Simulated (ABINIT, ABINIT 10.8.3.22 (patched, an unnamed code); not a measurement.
## A GW chain in ABINIT: InP (F-43m)

Wanted: ground state, empty states, screening and self-energy for InP (F-43m).

Main program and level: ABINIT 10.8.3.22 (patched build); PBE and many-body steps on it, plane waves.

Most raw output is cut from this account.

The database entry behind the starting cell differs from later determinations by our own check (0.1 to 0.3 % short, probably kX units), so it need not match the best structure at ambient conditions.

## 1. Starting point

It takes space group F-43m (No. 216, cubic). The conventional cell has a = 5.861 Å, b = 5.861 Å, c = 5.861 Å, α = 90.00°, β = 90.00°, γ = 90.00°. Nearest to In lie 4 P at 2.54 Å. Nearest to P lie 4 In at 2.54 Å. Farther neighbours are not listed.

Structure file:

```cif
data_structure
_symmetry_space_group_name_H-M 'F-43m'
_symmetry_Int_Tables_number 216
_cell_length_a 5.8610
_cell_length_b 5.8610
_cell_length_c 5.8610
_cell_angle_alpha 90.000
_cell_angle_beta 90.000
_cell_angle_gamma 90.000
_cell_volume 201.33
loop_
_atom_site_label
_atom_site_type_symbol
_atom_site_symmetry_multiplicity
_atom_site_Wyckoff_symbol
_atom_site_fract_x
_atom_site_fract_y
_atom_site_fract_z
_atom_site_occupancy
In1 In 4 a 0.00000 0.00000 0.00000 1
P1 P 4 d 0.25000 0.25000 0.75000 1
```

The cell and positions come from the Crystallography Open Database and are kept as given unless a step says otherwise.

## 2. Ground state

This step: ABINIT 10.8.3.22 (patched build); DFT, PBE, plane waves, norm-conserving pseudopotentials.

The ground-state density comes first.

File run.abi:

```
acell 3*1.0 Angstrom
rprim 
  -0.000000000000 2.930500000000 2.930500000000
  2.930500000000 -0.000000000000 2.930500000000
  2.930500000000 2.930500000000 -0.000000000000
ntypat 2
znucl 49 15
natom 2
typat 1 2
xred 
  0.000000000000 0.000000000000 0.000000000000
  0.250000000000 0.250000000000 0.250000000000
pp_dirpath "pseudos"
pseudos "In.upf, P.upf"
ecut 31
ngkpt 6 6 6
nshiftk 1
shiftk 0 0 0
kptopt 1
chksymbreak 0
nband 14
occopt 1
tolvrs 1e-10
nstep 60
prtwf 0
optforces 0
optstress 0
indata_prefix "in"
outdata_prefix "out"
tmpdata_prefix "tmp"
```

Started as:

```sh
$ abinit run.abi > log
```

It took 21 s on 1 MPI rank of Arm Neoverse V1, shared host; peak memory 0.08 GiB.

Numbers from this step:

| Property | Result |
| --- | --- |
| total energy | -1997.1231 eV |
| gap | 0.7094 eV |
| k of the valence top | 0, 0, 0 |
| k of the conduction bottom | 0, 0, 0 |
| least direct gap | 0.7094 eV |

The gap is direct, at Γ.

## 3. Bands along the symmetry lines

Levels along a band path, at the cheap level, show where the edges lie and whether the meshes to come will hold them.

File run.abi:

```
acell 3*1.0 Angstrom
rprim 
  -0.000000000000 2.930500000000 2.930500000000
  2.930500000000 -0.000000000000 2.930500000000
  2.930500000000 2.930500000000 -0.000000000000
ntypat 2
znucl 49 15
natom 2
typat 1 2
xred 
  0.000000000000 0.000000000000 0.000000000000
  0.250000000000 0.250000000000 0.250000000000
pp_dirpath "pseudos"
pseudos "In.upf, P.upf"
ecut 31
iscf -2
irdden 1
kptopt 0
nkpt 50
kpt 
  0.00000000 0.00000000 0.00000000
  -0.06250000 -0.06250000 0.00000000
  -0.12500000 -0.12500000 0.00000000
  -0.18750000 -0.18750000 0.00000000
  -0.25000000 -0.25000000 0.00000000
  -0.31250000 -0.31250000 0.00000000
  -0.37500000 -0.37500000 0.00000000
  -0.43750000 -0.43750000 0.00000000
  -0.50000000 -0.50000000 0.00000000
  -0.48437500 -0.48437500 0.03125000
  -0.46875000 -0.46875000 0.06250000
  -0.45312500 -0.45312500 0.09375000
  -0.43750000 -0.43750000 0.12500000
  -0.42187500 -0.42187500 0.15625000
  -0.40625000 -0.40625000 0.18750000
  -0.39062500 -0.39062500 0.21875000
  -0.37500000 -0.37500000 0.25000000
  -0.37500000 0.00000000 0.37500000
  -0.32812500 0.00000000 0.32812500
  -0.28125000 0.00000000 0.28125000
  -0.23437500 0.00000000 0.23437500
  -0.18750000 0.00000000 0.18750000
  -0.14062500 0.00000000 0.14062500
  -0.09375000 0.00000000 0.09375000
  -0.04687500 0.00000000 0.04687500
  0.00000000 0.00000000 0.00000000
  0.00000000 0.00000000 0.06250000
  0.00000000 0.00000000 0.12500000
  0.00000000 0.00000000 0.18750000
  0.00000000 0.00000000 0.25000000
  0.00000000 0.00000000 0.31250000
  0.00000000 0.00000000 0.37500000
  0.00000000 0.00000000 0.43750000
  -0.00000000 -0.00000000 0.50000000
  -0.06250000 -0.03125000 0.46875000
  -0.12500000 -0.06250000 0.43750000
  -0.18750000 -0.09375000 0.40625000
  -0.25000000 -0.12500000 0.37500000
  -0.31250000 -0.15625000 0.34375000
  -0.37500000 -0.18750000 0.31250000
  -0.43750000 -0.21875000 0.28125000
  -0.50000000 -0.25000000 0.25000000
  -0.50000000 -0.28125000 0.21875000
  -0.50000000 -0.31250000 0.18750000
  -0.50000000 -0.34375000 0.15625000
  -0.50000000 -0.37500000 0.12500000
  -0.50000000 -0.40625000 0.09375000
  -0.50000000 -0.43750000 0.06250000
  -0.50000000 -0.46875000 0.03125000
  -0.50000000 -0.50000000 0.00000000
istwfk *1
nband 16
nbdbuf 2
tolwfr 1e-08
nstep 40
prtwf 0
prtvol 0
indata_prefix "in"
outdata_prefix "out"
tmpdata_prefix "tmp"
```

Started as:

```sh
$ abinit run.abi > log
```

The job ended after 40 s (1 MPI rank; peak memory 0.09 GiB).

Numbers from this step:

```
gap                        : 0.7094 eV
k of the valence top       : 0, 0, 0
k of the conduction bottom : 0, 0, 0
least direct gap           : 0.7094 eV
```

The gap is 0.709 eV, as in the run before at this level.

The electronic bands at the labelled points (eV, zero at the top of the highest filled band):

| point | band 6 | band 7 | band 8 | band 9 | band 10 | band 11 | band 12 | band 13 |
| --- | --- | --- | --- | --- | --- | --- | --- | --- |
| Γ | -11.52 | 0.00 | 0.00 | 0.00 | 0.71 | 4.09 | 4.09 | 4.09 |
| halfway | -10.62 | -3.34 | -1.41 | -1.41 | 2.48 | 3.14 | 6.38 | 6.38 |
| X | -9.15 | -5.75 | -2.32 | -2.32 | 1.76 | 2.26 | 9.24 | 9.58 |
| halfway | -9.13 | -5.71 | -2.75 | -2.22 | 2.04 | 2.87 | 8.41 | 8.71 |
| U | -9.16 | -5.61 | -3.30 | -1.94 | 2.36 | 4.39 | 7.52 | 7.55 |
| jump to K | -9.16 | -5.61 | -3.30 | -1.94 | 2.36 | 4.39 | 7.52 | 7.55 |
| halfway | -10.53 | -3.80 | -2.01 | -0.57 | 2.84 | 4.69 | 4.99 | 5.22 |
| Γ | -11.52 | 0.00 | 0.00 | 0.00 | 0.71 | 4.09 | 4.09 | 4.09 |
| halfway | -10.84 | -3.44 | -0.56 | -0.56 | 1.79 | 4.79 | 4.79 | 5.33 |
| L | -9.80 | -5.73 | -0.97 | -0.97 | 1.50 | 4.80 | 4.80 | 7.12 |
| halfway | -9.48 | -5.55 | -2.69 | -1.63 | 3.17 | 4.19 | 5.89 | 7.23 |
| W | -9.07 | -5.60 | -2.95 | -2.91 | 4.30 | 4.38 | 5.57 | 6.21 |
| halfway | -9.11 | -5.68 | -2.65 | -2.64 | 2.69 | 3.10 | 7.66 | 7.75 |
| X | -9.15 | -5.75 | -2.32 | -2.32 | 1.76 | 2.26 | 9.24 | 9.58 |

## 4. Empty states on the mesh, 4×4×4 mesh, 98 bands

The sums over transitions need many empty states on a uniform mesh; this step solves for them.

File run.abi:

```
acell 3*1.0 Angstrom
rprim 
  -0.000000000000 2.930500000000 2.930500000000
  2.930500000000 -0.000000000000 2.930500000000
  2.930500000000 2.930500000000 -0.000000000000
ntypat 2
znucl 49 15
natom 2
typat 1 2
xred 
  0.000000000000 0.000000000000 0.000000000000
  0.250000000000 0.250000000000 0.250000000000
pp_dirpath "pseudos"
pseudos "In.upf, P.upf"
ecut 31
ngkpt 4 4 4
nshiftk 1
shiftk 0 0 0
kptopt 1
chksymbreak 0
iscf -2
irdden 1
istwfk *1
nband 98
nbdbuf 8
tolwfr 1e-09
nstep 60
prtvol 0
indata_prefix "in"
outdata_prefix "out"
tmpdata_prefix "tmp"
```

Started as:

```sh
$ abinit run.abi > log
```

Elapsed: 60 s, on 1 MPI rank; peak memory 0.09 GiB.

This step gave:

```yaml
gap: 0.7094 eV
k_of_the_valence_top: 0, 0, 0
k_of_the_conduction_bottom: 0, 0, 0
least_direct_gap: 0.7094 eV
k_points_computed: 8
lowest_point_of_the_top_converged_band_above_the_valence_top: 68.9618 eV
```

On this mesh the gap is 0.709 eV.

## 5. Screening, 4×4×4 mesh, 90 bands, screening to 176.9 eV

The RPA dielectric matrix is built and inverted for each q.

This step: RPA screening on PBE, plane waves, norm-conserving pseudopotentials.

Edit run.abi of step 4 so:

```diff
@@ -20,10 +20,11 @@
 chksymbreak 0
-iscf -2
-irdden 1
 istwfk *1
-nband 98
-nbdbuf 8
-tolwfr 1e-09
-nstep 60
-prtvol 0
+occopt 1
+irdwfk 1
+optdriver 3
+nband 90
+ecuteps 6.5
+inclvkb 2
+awtr 1
+symchi 1
 indata_prefix "in"
```

Started as:

```sh
$ abinit run.abi > log
```

Run time: 77 s. Hardware: 1 MPI rank; peak memory 0.4 GiB.

Numbers from this step:

| Property | Result |
| --- | --- |
| ε∞ with local fields, on this mesh, along the program's q direction | 43.13 |
| the same without local fields | 45.57 |
| plasma frequency | 22.21 eV |
| plane waves in the screening matrix | 283 |

Local fields lower ε∞ by 5 %. On a Γ-centred mesh this coarse the value itself is usually too large, while a short band sum pulls it down.

## 6. Self-energy, 4×4×4 mesh, 90 bands, screening to 176.9 eV

The self-energy is evaluated for the states that the input lists, and the levels follow from it, in one-shot runs by the linearised quasiparticle equation.

This step: G0W0 on PBE, plane waves, norm-conserving pseudopotentials.

Edit run.abi of step 5 so:

```diff
@@ -23,8 +23,15 @@
 irdwfk 1
-optdriver 3
+optdriver 4
 nband 90
+gwcalctyp 0
+ecutsigx 31
+symsigma 1
+nkptgw 1
+kptgw 
+  0.0000000000 0.0000000000 0.0000000000
+bdgw 
+  7 13
 ecuteps 6.5
-inclvkb 2
-awtr 1
-symchi 1
+irdscr 1
+ppmodel 1
 indata_prefix "in"
```

Started as:

```sh
$ abinit run.abi > log
```

Elapsed: 22 s, on 1 MPI rank; peak memory 0.43 GiB.

This step gave:

```yaml
g0w0_gap_on_the_points_computed: 1.002 eV
starting_gap_on_the_mesh: 0.7094 eV
k_of_the_valence_top: 0, 0, 0
k_of_the_conduction_bottom: 0, 0, 0
z_at_the_valence_top: 0.772
z_at_the_conduction_bottom: 0.786
least_direct_g0w0_gap_on_the_computed_points: 1.002 eV
```

The gap on the mesh goes from 0.71 eV to 1.00 eV, a correction of +0.29 eV.

Limits: finite bands, cutoff and mesh; exchange with frozen shells missing; no spin-orbit coupling; coarse k mesh. v1 is the top filled band, c1 the lowest empty one. Levels before and after the correction, in eV, zero at the valence-band top of each column:

|  | conduction bottom | valence top |
| --- | --- | --- |
| Kohn-Sham | 0.71 | 0.00 |
| G0W0 | 1.00 | 0.00 |

|  | level | energy (eV) |
| --- | --- | --- |
| Kohn-Sham | Γ v3-v1 | 0.000 |
| Kohn-Sham | Γ c1 | 0.709 |
| Kohn-Sham | Γ c2-c4 | 4.088 |
| G0W0 | Γ v3-v1 | 0.000 |
| G0W0 | Γ c1 | 1.002 |
| G0W0 | Γ c2-c4 | 4.308 |

## 7. Where the time went

Times are wall times on 1 MPI rank of Arm Neoverse V1, shared host, good to a factor of about two.

| step | time | share | memory (GiB) |
| --- | --- | --- | --- |
| ground state | 21 s | 10 % | 0.08 |
| bands along the symmetry lines | 40 s | 18 % | 0.09 |
| empty states on the mesh | 60 s | 27 % | 0.09 |
| screening | 77 s | 35 % | 0.4 |
| self-energy | 22 s | 10 % | 0.43 |

## 8. Summary of results

- PBE gap: 0.71 eV, direct
- G0W0 gap on the mesh: 1.00 eV
- GW settings: 4×4×4 mesh, 90 bands, screening to 176.9 eV, Godby-Needs plasmon pole
- known limits: not at the basis limit; exchange with frozen shells missing; mesh may overstate the screening; no spin-orbit coupling; coarse k mesh

**Reading.** G0W0 moves the gap on the mesh from 0.71 eV to 1.00 eV (+0.29 eV), with Z of 0.77 and 0.79 at the edges. Local fields lower the RPA ε∞ on this mesh from 45.57 to 43.13; a Γ-centred mesh this coarse tends to raise both, most where the direct gap is narrow, while a short band sum lowers them. Only 1 of the mesh's irreducible points was corrected, so a valley elsewhere could overtake. Bands and cutoff are finite, so the gap is not at the basis limit. The miss can reach some tenths of an eV and take either sign; the mesh is an error of its own. In the G0W0 run levels were corrected at 1 k point alone, so a gap called «on the mesh» is the least over those, and an edge elsewhere would be missed. The 4×4×4 mesh is coarse for this cell, which bears on the long-range parts of exchange and screening. The norm-conserving file of at least one element keeps a d shell over frozen s and p shells of the same row. Exchange with those shells is missing from the self-energy, an error of 0.3 to 0.9 eV in cases checked, whose sign depends on which edge lies on those atoms. The RPA ε∞ on this mesh reaches over 25; with a narrow direct gap a coarse mesh can overstate it, and the correction is then too small. The many-body steps are scalar-relativistic: spin-orbit coupling is not in them.

[Paths, hosts, dates, memory and timing lines, banners, echoed tables and standing remarks are left out of the program output.]

[Logs are printed without paths, hosts, clocks, repeated set-up lines and the standing remarks that a program may print on its own settings, such as how far it seeks lower states.]

[Runs of the session that timed out or met a known fault of the program may be left out.]

[Hosts, paths, dates, database ids (printed as entryN), source tags and the programs' standing remarks are cut or masked in the printed files.]

[G0W0 gaps are taken among the corrected bands and points alone; a level outside them can change the order at an edge.]

[Where the unnamed code stands beside ABINIT at settings called matched, ABINIT's density can come from a denser mesh and the files from another edition; pairs whose starting gaps differed by over 0.03 eV were left out, so agreement reads better than it is.]
